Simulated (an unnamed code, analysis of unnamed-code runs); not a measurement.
**Charge state +2 of Al_i (6-fold void) in AlH3 (R-3c)**

Aim: the structure, spin and electronic states of Al_i (6-fold void) in AlH3 (R-3c) with charge +2. The model is a cell of 64 host atoms with 1 Al put in.

Calculated with the unnamed code; plane-wave PAW DFT, r2SCAN; relaxation and single points of a defect supercell at fixed charge in a uniform background.

## Step 1: Set-up

The cell holds 65 atoms: 17 Al and 48 H. Its edges and angles: a = 9.361 Å, b = 9.361 Å, c = 9.361 Å, α = 56.5°, β = 56.5°, γ = 56.5°. It derives from AlH3 (space group R-3c). Nearest the centre at fractional (0.091, 0.091, 0.091): Al65 at 0.00 Å, H16 at 1.81 Å, H36 at 1.81 Å, H19 at 1.81 Å, H37 at 1.84 Å, H22 at 1.84 Å, H15 at 1.84 Å, Al2 at 2.13 Å. The cell carries charge +2.

The host's dielectric constants go in as inputs: (5.03, 5.03, 5.22) for the electrons alone, (11.55, 11.55, 14.49) with the ions, computed on the host (DFPT, PBEsol, on the LDA cell), and a cell off the functional's own equilibrium shifts the ionic part.

The cell's shortest repeat is 8.9 Å.

Spin is on, and the cell's moment is fixed at 1 μB.

## Step 2: Relaxation, r2SCAN

Random displacements of about 0.05 Å break the site symmetry at the start, so that the relaxation can reach a distorted minimum if there is one. Forces are taken at the zone centre alone. The cell holds 2 electrons fewer than the neutral one, with a uniform background that keeps it neutral on the whole. The electron count is odd, so at least one spin is unpaired; this run locks the moment at 1 μB.

Input file qp2_M1.relax_smeared/input.yaml:

```yaml
crystal:
  lattice:
    - [4.43078852, 2.55811698, 7.83939977]
    - [-4.43078852, 2.55811698, 7.83939977]
    - [0.0, -5.11623385, 7.8393998]
  atoms:
    - { symbol: Al, position: [0.25, 0.25, 0.25] }
    - { symbol: Al, position: [0.0, 0.0, 0.0] }
    - { symbol: H, position: [0.18873475, 0.375, 0.06126525] }
    - { symbol: H, position: [0.375, 0.06126525, 0.18873475] }
    - { symbol: H, position: [0.43873475, 0.31126525, 0.125] }
    - { symbol: H, position: [0.125, 0.43873475, 0.31126525] }
    - { symbol: H, position: [0.31126525, 0.125, 0.43873475] }
    - { symbol: H, position: [0.06126525, 0.18873475, 0.375] }
    - { symbol: Al, position: [0.25, 0.25, 0.75] }
    - { symbol: Al, position: [0.0, 0.0, 0.5] }
    - { symbol: H, position: [0.18873475, 0.375, 0.56126525] }
    - { symbol: H, position: [0.375, 0.06126525, 0.68873475] }
    - { symbol: H, position: [0.43873475, 0.31126525, 0.625] }
    - { symbol: H, position: [0.125, 0.43873475, 0.81126525] }
    - { symbol: H, position: [0.31126525, 0.125, 0.93873475] }
    - { symbol: H, position: [0.06126525, 0.18873475, 0.875] }
    - { symbol: Al, position: [0.25, 0.75, 0.25] }
    - { symbol: Al, position: [0.0, 0.5, 0.0] }
    - { symbol: H, position: [0.18873475, 0.875, 0.06126525] }
    - { symbol: H, position: [0.375, 0.56126525, 0.18873475] }
    - { symbol: H, position: [0.43873475, 0.81126525, 0.125] }
    - { symbol: H, position: [0.125, 0.93873475, 0.31126525] }
    - { symbol: H, position: [0.31126525, 0.625, 0.43873475] }
    - { symbol: H, position: [0.06126525, 0.68873475, 0.375] }
    - { symbol: Al, position: [0.25, 0.75, 0.75] }
    - { symbol: Al, position: [0.0, 0.5, 0.5] }
    - { symbol: H, position: [0.18873475, 0.875, 0.56126525] }
    - { symbol: H, position: [0.375, 0.56126525, 0.68873475] }
    - { symbol: H, position: [0.43873475, 0.81126525, 0.625] }
    - { symbol: H, position: [0.125, 0.93873475, 0.81126525] }
    - { symbol: H, position: [0.31126525, 0.625, 0.93873475] }
    - { symbol: H, position: [0.06126525, 0.68873475, 0.875] }
    - { symbol: Al, position: [0.75, 0.25, 0.25] }
    - { symbol: Al, position: [0.5, 0.0, 0.0] }
    - { symbol: H, position: [0.68873475, 0.375, 0.06126525] }
    - { symbol: H, position: [0.875, 0.06126525, 0.18873475] }
    - { symbol: H, position: [0.93873475, 0.31126525, 0.125] }
    - { symbol: H, position: [0.625, 0.43873475, 0.31126525] }
    - { symbol: H, position: [0.81126525, 0.125, 0.43873475] }
    - { symbol: H, position: [0.56126525, 0.18873475, 0.375] }
    - { symbol: Al, position: [0.75, 0.25, 0.75] }
    - { symbol: Al, position: [0.5, 0.0, 0.5] }
    - { symbol: H, position: [0.68873475, 0.375, 0.56126525] }
    - { symbol: H, position: [0.875, 0.06126525, 0.68873475] }
    - { symbol: H, position: [0.93873475, 0.31126525, 0.625] }
    - { symbol: H, position: [0.625, 0.43873475, 0.81126525] }
    - { symbol: H, position: [0.81126525, 0.125, 0.93873475] }
    - { symbol: H, position: [0.56126525, 0.18873475, 0.875] }
    - { symbol: Al, position: [0.75, 0.75, 0.25] }
    - { symbol: Al, position: [0.5, 0.5, 0.0] }
    - { symbol: H, position: [0.68873475, 0.875, 0.06126525] }
    - { symbol: H, position: [0.875, 0.56126525, 0.18873475] }
    - { symbol: H, position: [0.93873475, 0.81126525, 0.125] }
    - { symbol: H, position: [0.625, 0.93873475, 0.31126525] }
    - { symbol: H, position: [0.81126525, 0.625, 0.43873475] }
    - { symbol: H, position: [0.56126525, 0.68873475, 0.375] }
    - { symbol: Al, position: [0.75, 0.75, 0.75] }
    - { symbol: Al, position: [0.5, 0.5, 0.5] }
    - { symbol: H, position: [0.68873475, 0.875, 0.56126525] }
    - { symbol: H, position: [0.875, 0.56126525, 0.68873475] }
    - { symbol: H, position: [0.93873475, 0.81126525, 0.625] }
    - { symbol: H, position: [0.625, 0.93873475, 0.81126525] }
    - { symbol: H, position: [0.81126525, 0.625, 0.93873475] }
    - { symbol: H, position: [0.56126525, 0.68873475, 0.875] }
    - { symbol: Al, position: [0.090567, 0.090567, 0.090567] }
  host:
    repeats: [2, 2, 2]
    atoms:
      - { symbol: Al, position: [0.5, 0.5, 0.5] }
      - { symbol: Al, position: [0.0, 0.0, 0.0] }
      # ... 6 more atoms of the perfect host
total_charge: 2
basis:
  ecutwfc: 500
  xc_grid: 2
hamiltonian:
  xc: r2scan
  pseudopotentials: { kind: paw, paw: { folder: soft_1 } }
kpoints:
  mp_grid: { grid: [1, 1, 1] }
magnetization:
  spin_polarized: true
  initial_magnetization: 1
  spin_locking: { lock_magnetization: hard }
scf:
  occupations: { method: fermi_dirac, width: 0.01 }
  max_iter: 60
output:
  forces: true
  charged_corrections:
    epsilon: [5.03, 5.03, 5.22]
    static_epsilon: [11.55, 11.55, 14.49]
    defect_position: [0.090567, 0.090567, 0.090567]
relax:
  f_tol: 0.01
  max_steps: 80
  random_displacement: { amplitude: 0.05, seed: 9576 }
checkpoint:
  write: "../qp2_M1.relax_smeared.run"
  compress: false
  write_wavefunctions: true
  write_every: 100000
```

The run is started by

```sh
> dft run input.yaml --threads 4 --pin off --max-ram 7536MiB --backend cpu --events-out ev --progress --plain --runs-dir out
```

Numbers of over 12 decimals in the logs are rounded to 6 here.

Output:

```text
[... repeated set-up lines and file paths are left out, and long positions are rounded to six places ...]
Warning: This run holds its total moment fixed (magnetization.spin_locking.lock_magnetization: hard) and mixes its density by anderson or broyden (scf.mixing.algorithm, typed or taken by auto). [...]
Engine: dft, aarch64-unknown-linux-gnu
Pseudopotentials: kind: paw
Pseudopotential: Al, paw, valence charge 3, recommended cutoff 500 eV (meta_gga), soft_1/Al.paw
Pseudopotential: H, paw, valence charge 1, recommended cutoff 500 eV (meta_gga), soft_1/H.paw
Functional definition: r2SCAN
  parameter k0 = 0.174
  parameter k1 = 0.065
  parameter a1 = 4.9479
  exchange = r2scan_x(k0 = k0, k1 = k1, a1 = a1)
  correlation = r2scan_c
Crystal: 65 atoms, lattice volume = 533.133 Å³
Basis set: ecut = 500 eV, 13517 PW (Γ), exchange–correlation on 144×144×144 points (8 copies of the dense FFT grid, shifted against one another)
Bands: 114, of which v1, the nominal top of the filled ones, is band 49 counted from 1 (48 counted from 0)
Symmetry: 1 space group operations
k-points: 1
Non-local potential: Al, projectors of the file, l = 0: 2, l = 1: 2, l = 2: 1
Non-local potential: H, projectors of the file, l = 0: 2, l = 1: 1
PAW form: soft (Blöchl's): semilocal exchange-correlation on the pseudo side does not see the compensation charge
PAW frozen core: Al, regenerated for the run's functional (the file was generated under x = pbe(κ = 0.804, μ = 0.219515), c = pbe(β = 0.066725))
PAW one-centre angular grid: Al, 302 points (default); XC on 160 Gauss nodes
PAW one-centre angular grid: H, 302 points (default); XC on 160 Gauss nodes
Initial density: superposition of atomic densities (chi_scale 0.1, normalization cell, long waves kept (reshape's long-wave potential 0.04 eV rms))
Starting moments: Σ|m| = 1 μB on 65 of 65 sites
Initial wavefunctions: pseudopotential atomic-orbital guess
Functional: x = r2scan, c = r2scan; τ floored in thin density (d = 2e-4 eV/Å³)
SCF iter   1: F=—  HF=-9962.269303 eV  |F-HF|=—  |Δ(HF+E_count)|=         —  Δρ=4.76e-2 (↑4.60e-2 ↓4.76e-2)  dr2=3.65e1  dr2_τ=8.31e-2  dr2_m=1.32e-2  M=1.000 μB ∫|m|=1.009 μB  β_m=1.20  ethr=3.10e-3  ⟨swp⟩=6.0  Hψ=1132  notcnv=0  defer=72
preconditioner: auto → Resta (q_TF=auto, 2.054 Å⁻¹)  ε∞=2.6  [insulator: Δε(μ)=0.455 eV  Ē_g=12.638 eV  σ=0.010 eV  W_gap=1.00  n_scr=70 (ndim 8)  ℏωp=15.8 eV  f_vac=0.000  D(μ)=0.00/eV (n_scr^D=0)  ε∞_Penn≈2.6]
spin=Collinear: Resta preconditioning applied to the charge; magnetization (m = ρ↑ − ρ↓) channel mixes plain (no charge-response kernel on spin).
SCF iter   2: F=—  HF=-9959.232474 eV  |F-HF|=—  |Δ(HF+E_count)|=    3.04e0  Δρ=3.33e-2 (↑3.30e-2 ↓3.33e-2)  dr2=1.84e1  dr2_τ=8.95e-2  dr2_m=1.41e-3  M=1.000 μB ∫|m|=1.132 μB  β_m=1.20  ethr=3.10e-3  ⟨swp⟩=2.5  Hψ=325  notcnv=0  defer=118  κ⁻¹=1.0e0(r=1)
SCF iter   3: F=—  HF=-9957.174882 eV  |F-HF|=—  |Δ(HF+E_count)|=    2.06e0  Δρ=4.39e-3 (↑4.08e-3 ↓4.39e-3)  dr2=4.98e-1  dr2_τ=2.95e-3  dr2_m=1.36e-3  M=1.000 μB ∫|m|=1.305 μB  β_m=1.20  ethr=3.10e-3  ⟨swp⟩=2.5  Hψ=223  notcnv=0  defer=118  κ⁻¹=4.8e-3(r=2)
SCF iter   4: F=—  HF=-9957.229988 eV  |F-HF|=—  |Δ(HF+E_count)|=   5.51e-2  Δρ=2.50e-3 (↑2.50e-3 ↓2.35e-3)  dr2=9.98e-2  dr2_τ=1.33e-3  dr2_m=3.00e-4  M=1.000 μB ∫|m|=1.216 μB  β_m=1.20  ethr=5.14e-4  ⟨swp⟩=2.0  Hψ=277  notcnv=0  defer=118  κ⁻¹=2.3e-3(r=3)
SCF iter   5: F=—  HF=-9957.271040 eV  |F-HF|=—  |Δ(HF+E_count)|=   4.11e-2  Δρ=1.32e-3 (↑1.30e-3 ↓1.32e-3)  dr2=1.75e-2  dr2_τ=4.61e-4  dr2_m=4.37e-5  M=1.000 μB ∫|m|=1.223 μB  β_m=1.20  ethr=1.03e-4  ⟨swp⟩=2.0  Hψ=220  notcnv=0  defer=118  κ⁻¹=1.6e-4(r=4)
SCF iter   6: F=—  HF=-9957.282217 eV  |F-HF|=—  |Δ(HF+E_count)|=   1.12e-2  Δρ=3.80e-4 (↑3.68e-4 ↓3.80e-4)  dr2=1.79e-3  dr2_τ=3.59e-5  dr2_m=6.67e-5  M=1.000 μB ∫|m|=1.235 μB  β_m=1.20  ethr=1.81e-5  ⟨swp⟩=2.5  Hψ=221  notcnv=0  defer=118  κ⁻¹=5.0e-5(r=5)
SCF iter   7: F=—  HF=-9957.284160 eV  |F-HF|=—  |Δ(HF+E_count)|=   1.94e-3  Δρ=1.15e-4 (↑1.10e-4 ↓1.15e-4)  dr2=2.65e-4  dr2_τ=1.39e-6  dr2_m=1.73e-5  M=1.000 μB ∫|m|=1.228 μB  β_m=1.20  ethr=1.85e-6  ⟨swp⟩=2.0  Hψ=338  notcnv=0  defer=118  κ⁻¹=1.2e-5(r=6)
SCF iter   8: F=—  HF=-9957.284321 eV  |F-HF|=—  |Δ(HF+E_count)|=   1.61e-4  Δρ=6.78e-5 (↑6.78e-5 ↓6.41e-5)  dr2=1.22e-4  dr2_τ=5.46e-7  dr2_m=1.52e-6  M=1.000 μB ∫|m|=1.225 μB  β_m=1.20  ethr=2.73e-7  ⟨swp⟩=2.0  Hψ=212  notcnv=0  defer=118  κ⁻¹=1.8e-6(r=7)
SCF iter   9: F=—  HF=-9957.284348 eV  |F-HF|=—  |Δ(HF+E_count)|=   2.69e-5  Δρ=3.27e-5 (↑2.97e-5 ↓3.27e-5)  dr2=2.26e-5  dr2_τ=1.32e-7  dr2_m=4.86e-7  M=1.000 μB ∫|m|=1.226 μB  β_m=1.20  ethr=1.26e-7  ⟨swp⟩=2.0  Hψ=203  notcnv=0  defer=118  κ⁻¹=7.0e-7(r=8)
SCF iter  10: F=—  HF=-9957.284361 eV  |F-HF|=—  |Δ(HF+E_count)|=   1.29e-5  Δρ=1.74e-5 (↑1.74e-5 ↓1.66e-5)  dr2=3.97e-6  dr2_τ=5.49e-8  dr2_m=1.64e-7  M=1.000 μB ∫|m|=1.226 μB  β_m=1.20  ethr=2.33e-8  ⟨swp⟩=2.0  Hψ=207  notcnv=0  defer=118  κ⁻¹=1.1e-7(r=8)
SCF iter  11: F=—  HF=-9957.284363 eV  |F-HF|=—  |Δ(HF+E_count)|=   2.47e-6  Δρ=1.07e-5 (↑1.04e-5 ↓1.07e-5)  dr2=1.55e-6  dr2_τ=2.15e-8  dr2_m=4.41e-8  M=1.000 μB ∫|m|=1.225 μB  β_m=1.20  ethr=2.58e-9  ⟨swp⟩=3.5  Hψ=432  notcnv=0  κ⁻¹=2.3e-6(r=8)
SCF iter  12: F=—  HF=-9957.284364 eV  |F-HF|=—  |Δ(HF+E_count)|=   1.07e-6  Δρ=3.19e-6 (↑3.19e-6 ↓3.08e-6)  dr2=1.08e-7  dr2_τ=1.60e-9  dr2_m=1.02e-8  M=1.000 μB ∫|m|=1.225 μB  β_m=1.20  ethr=1.60e-9  ⟨swp⟩=3.0  Hψ=430  notcnv=0  κ⁻¹=2.9e-6(r=8)
SCF iter  13: F=-9957.284364 eV  HF=-9957.284364 eV  |F-HF|=2.19e-8  |Δ(HF+E_count)|=   2.95e-8  Δρ=1.40e-6 (↑1.25e-6 ↓1.40e-6)  dr2=2.84e-8  dr2_τ=2.88e-10  dr2_m=1.24e-9  M=1.000 μB ∫|m|=1.225 μB  ethr=1.12e-10  ⟨swp⟩=3.0  Hψ=398  notcnv=0
SCF 1 converged in 13 iterations: F = -9957.284364 eV  dr2 = 2.84e-8
  greatest PAW one-centre occupation: 0.525 electrons in one spin orbital (limit 2), on the Al atom at site 1 (counted from 0), in its partial waves of l = 0
relax step   1: F+E_penalty+E_count = -9957.28436429 eV  Δ(F+E_penalty+E_count) = +0.000e0 eV  max|allowed force component| = 7.791e0 eV/Å  Δτ_max = 0.0000 Å  (13 SCF iters, dr2 threshold 2.50e-6 eV, accepted)
[... the SCF cycles and remarks between the steps are left out from here to the last step ...]
relax step   2: F+E_penalty+E_count = -9960.92420994 eV  Δ(F+E_penalty+E_count) = -3.640e0 eV  max|allowed force component| = 2.406e0 eV/Å  Δτ_max = 0.1996 Å  (8 SCF iters, dr2 threshold 1.00e-4 eV, accepted)
[...]
SCF iter   1: F=—  HF=-9961.650851 eV  |F-HF|=—  |Δ(HF+E_count)|=         —  Δρ=1.80e-4 (↑1.70e-4 ↓1.80e-4)  dr2=4.72e-4  dr2_τ=5.10e-6  dr2_m=4.18e-7  M=1.000 μB ∫|m|=1.241 μB  β_m=1.20  ethr=5.17e-6  ⟨swp⟩=4.0  Hψ=486  notcnv=0  defer=118
SCF iter   2: F=—  HF=-9961.650803 eV  |F-HF|=—  |Δ(HF+E_count)|=   4.83e-5  Δρ=1.28e-4 (↑1.27e-4 ↓1.28e-4)  dr2=2.44e-4  dr2_τ=8.82e-7  dr2_m=1.14e-8  M=1.000 μB ∫|m|=1.241 μB  β_m=1.20  ethr=4.86e-7  ⟨swp⟩=1.0  Hψ=264  notcnv=0  defer=118  κ⁻¹=1.0e0(r=1)
SCF iter   3: F=—  HF=-9961.650791 eV  |F-HF|=—  |Δ(HF+E_count)|=   1.25e-5  Δρ=1.78e-5 (↑1.78e-5 ↓1.70e-5)  dr2=6.39e-6  dr2_τ=1.59e-8  dr2_m=4.15e-8  M=1.000 μB ∫|m|=1.241 μB  β_m=1.20  ethr=2.52e-7  ⟨swp⟩=2.5  Hψ=206  notcnv=0  defer=118  κ⁻¹=2.1e-2(r=2)
SCF iter   4: F=—  HF=-9961.650877 eV  |F-HF|=—  |Δ(HF+E_count)|=   8.67e-5  Δρ=8.10e-6 (↑8.10e-6 ↓7.92e-6)  dr2=2.01e-6  dr2_τ=2.89e-9  dr2_m=1.97e-9  M=1.000 μB ∫|m|=1.241 μB  β_m=1.20  ethr=6.59e-9  ⟨swp⟩=2.5  Hψ=207  notcnv=0  defer=118  κ⁻¹=2.6e-3(r=3)
SCF iter   5: F=—  HF=-9961.650877 eV  |F-HF|=—  |Δ(HF+E_count)|=   1.13e-8  Δρ=3.00e-6 (↑3.00e-6 ↓2.63e-6)  dr2=8.47e-8  dr2_τ=1.13e-9  dr2_m=5.30e-9  M=1.000 μB ∫|m|=1.241 μB  β_m=1.20  ethr=1.03e-10  ⟨swp⟩=3.0  Hψ=585  notcnv=0  κ⁻¹=2.0e-4(r=4)
SCF iter   6: F=—  HF=-9961.650877 eV  |F-HF|=—  |Δ(HF+E_count)|=   6.83e-8  Δρ=1.67e-6 (↑1.59e-6 ↓1.67e-6)  dr2=3.93e-8  dr2_τ=3.40e-10  dr2_m=3.37e-10  M=1.000 μB ∫|m|=1.241 μB  β_m=1.20  ethr=8.73e-11  ⟨swp⟩=4.0  Hψ=432  notcnv=0  κ⁻¹=5.3e-5(r=5)
SCF iter   7: F=—  HF=-9961.650877 eV  |F-HF|=—  |Δ(HF+E_count)|=   2.65e-8  Δρ=6.43e-7 (↑6.43e-7 ↓6.41e-7)  dr2=4.99e-9  dr2_τ=5.23e-11  dr2_m=3.87e-10  M=1.000 μB ∫|m|=1.241 μB  β_m=1.20  ethr=4.05e-11  ⟨swp⟩=3.5  Hψ=431  notcnv=0  κ⁻¹=1.7e-5(r=6)
SCF iter   8: F=-9961.650877 eV  HF=-9961.650877 eV  |F-HF|=5.78e-10  |Δ(HF+E_count)|=   8.97e-9  Δρ=2.51e-7 (↑2.30e-7 ↓2.51e-7)  dr2=8.33e-10  dr2_τ=5.91e-12  dr2_m=3.93e-11  M=1.000 μB ∫|m|=1.241 μB  ethr=5.15e-12  ⟨swp⟩=3.0  Hψ=398  notcnv=0
SCF 6 converged in 8 iterations: F = -9961.650877 eV  dr2 = 8.33e-10
relax step   6: F+E_penalty+E_count = -9961.65087731 eV  Δ(F+E_penalty+E_count) = -2.846e-4 eV  max|allowed force component| = 5.395e-3 eV/Å  Δτ_max = 0.0046 Å  (8 SCF iters, accepted)
NSCF: frozen V_eff on 1 k-points
the band table was solved once a step of the walk had ended and its energy, with any forces and stress, was formed, with the checks that follow a solve (1471 applications of the Hamiltonian). They found nothing against the state; [...]
iter 1 solved again at ethr=1.00e-12 eV; its pass at ethr=3.10e-3 eV (dr2=8.41e-10 eV) is discarded
SCF iter   1: F=—  HF=-9961.650877 eV  |F-HF|=—  |Δ(HF+E_count)|=         —  Δρ=2.51e-7 (↑2.30e-7 ↓2.51e-7)  dr2=8.35e-10  dr2_τ=5.88e-12  dr2_m=3.96e-11  M=1.000 μB ∫|m|=1.241 μB  β_m=1.20  ethr=1.00e-12  ⟨swp⟩=1.0  Hψ=640  notcnv=0
SCF iter   2: F=-9961.650877 eV  HF=-9961.650877 eV  |F-HF|=3.17e-10  |Δ(HF+E_count)|=  4.58e-10  Δρ=1.68e-7 (↑1.64e-7 ↓1.68e-7)  dr2=4.37e-10  dr2_τ=2.90e-12  dr2_m=3.38e-12  M=1.000 μB ∫|m|=1.241 μB  ethr=1.00e-12  ⟨swp⟩=2.0  Hψ=331  notcnv=0
SCF 7 converged in 2 iterations: F = -9961.650877 eV  dr2 = 4.37e-10
NSCF: frozen V_eff on 1 k-points
the band table was solved once a step of the walk had ended and its energy, with any forces and stress, was formed, with the checks that follow a solve (917 applications of the Hamiltonian). They found nothing against the state; [...]
SCF converged after 2 iterations
Stability not checked: this state was not tested for a lower state beside it, because the mixer in use, unlike msr1, does not test its closes by its own steps (another_mixer; see scf.mixing.algorithm and scf.lower_state_search)
Magnetization: 1.0000 μB (49.0000 up, 48.0000 down)
Absolute magnetization: 1.2424 μB (∫|ρ↑−ρ↓|, with the PAW one-centre terms)
Spin contamination: 0.0032 ħ² per cell (⟨S²⟩ above its minimum at these occupations)
Per-site moments (μB) at R_I (Å): [(0.014717, 0.706943), (0.020913, 0.676054), (0.000892599, 0.702411), [... 62 left out ...]
Free energy (F): -9961.650877 eV
Harris-Foulkes:  -9961.650877 eV  (|F-HF|=3.17e-10)
Internal energy: -9961.650877 eV  (E = F + TS)
E sigma→0 (E₀):  -9961.650877 eV
Fermi energy:    4.033024 (↑ 4.494121, ↓ 2.728093) eV
--- Per-component energies (eV) ---
  E_band       = -200.996788
  E_kinetic    = 1072.629642
  E_local      = -655.230572  (includes V_loc(G=0)·N_el)
  E_nonlocal   = 175.911410
  E_hartree    = 194.327472
  E_xc         = -1030.199738
  E_vxc        = -1134.148683  (∫ρ·V_xc dr)
  E_paw        = -8101.893337  (= ΣΔE_a)
  E_vpaw       = -95.044976  (= ΣTr[D̂ρ^β])
  E_aug_tail   = -0.004266  (compensation charges beyond the density's cutoff)
  E_vtau       = 46.235709  (kinetic-family band-sum trace: ∫τ·v_τ [+ j·A + Jᵃ·Aᵃ] dr)
  E_ewald      = -1616.169651
  E_core_change = -1.021837  (= ΣΔE_core)
  E_smearing   = -0.000000  (= −TS)
  E_closure    = -0.000000  (closes the sum)
  E_deformation_potential = 21.455907  (in the stress; not in F)
  Σ components = -9961.650877   (vs F -9961.650877, Δ=0.00e0)
--- Forces (eV/Å), atoms counted from 1 ---
  atom   1  Al    -0.00024154     0.00014110    -0.00148668
  atom   2  Al     0.00061983    -0.00026145    -0.00538948
  [... 6 atoms left out ...]
  atom   9  Al    -0.00191710     0.00036174    -0.00000729
  [... 5 atoms left out ...]
  atom  15  H      0.00066905     0.00026184    -0.00096370
  atom  16  H     -0.00099826     0.00091763     0.00196464
  atom  17  Al    -0.00057608     0.00265387    -0.00171636
  [... 1 atom left out ...]
  atom  19  H      0.00228551     0.00015927     0.00135695
  [... 2 atoms left out ...]
  atom  22  H      0.00109644    -0.00105560    -0.00038298
  [... 13 atoms left out ...]
  atom  36  H      0.00015917    -0.00150210     0.00153125
  atom  37  H     -0.00009621     0.00013552    -0.00017018
  [... 27 atoms left out ...]
  atom  65  Al    -0.00107446     0.00023133     0.00248379
  max |Σ_I F_I| component: 3.32e-4 eV/Å
--- Charged-cell corrections in eV (Makov–Payne, q = +2.000 e, ε = [11.550, 11.550, 14.490]) ---
  F (periodic)     = -9961.650877  (uncorrected; the corrections below are reported, never added to it)
  E_corr1          = +0.823383  (monopole, q²α_M/2ε̄L, of the cell on which ε is isotropic)
  F Makov-Payne    = -9960.827494  (F + E_corr1; no measured alignment; for a localised charge, not one spread in a band: unchecked)
  no potential alignment in this run, which stands beside a crystal: run the host's input off dft write-host-input, and read the two finished runs by dft place-levels (neither reads a slab, a wire or a sheet, whose cell leaves a vacuum)
--- Band table (eV) ---
  k-point 0 ↑: bands = ["-8.1568", "-6.5571", "-5.7637", "-5.5570", [... 106 left out ...] "13.3757", "13.4056", "13.6894", "13.8451"]
  k-point 0 ↓: bands = ["-8.0458", "-6.4655", "-5.6730", "-5.4940", [... 106 left out ...] "13.4115", "13.4735", "13.7357", "13.8862"]
--- Relaxed structure (6 steps of the walk, 6 accepted, 0 SCFs on fresh bases) ---
  F+E_penalty+E_count = -9961.65087731 eV   max|allowed force component| = 5.395e-3 eV/Å
  atoms:
    - { symbol: Al, position: [0.251590, 0.252184, 0.251691] }
    - { symbol: Al, position: [-0.017444, -0.016832, -0.017333] }
    [... 6 atoms left out ...]
    - { symbol: Al, position: [0.259298, 0.267335, 0.719344] }
    [... 5 atoms left out ...]
    - { symbol: H, position: [0.295455, 0.126349, 0.954338] }
    - { symbol: H, position: [0.061861, 0.183820, 0.884494] }
    - { symbol: Al, position: [0.266767, 0.719823, 0.259435] }
    [... 1 atom left out ...]
    - { symbol: H, position: [0.183183, 0.885028, 0.061995] }
    [... 2 atoms left out ...]
    - { symbol: H, position: [0.125704, 0.954875, 0.295563] }
    [... 13 atoms left out ...]
    - { symbol: H, position: [0.884365, 0.062514, 0.183318] }
    - { symbol: H, position: [0.954201, 0.296097, 0.125788] }
    [... 27 atoms left out ...]
    - { symbol: Al, position: [0.091764, 0.092381, 0.091873] }
```

Run time: 74 s. Hardware: 4 threads of Arm Neoverse V1, shared host; peak memory 1.1 GiB.

(Continued in part 2 of 2.)

[Logs are printed without paths, hosts, clocks, repeated set-up lines and the standing remarks that a program may print on its own settings, such as how far it seeks lower states.]

[Hosts, paths, dates, database ids (printed as entryN), source tags and the programs' standing remarks are cut or masked in the printed files.]

[A defect's name tells the site on which it was built; relaxed atoms can leave that site.]

[For some hosts the program warned that the k-mesh of the response run may be too coarse for force constants and the static dielectric constant; such warnings are not shown here.]
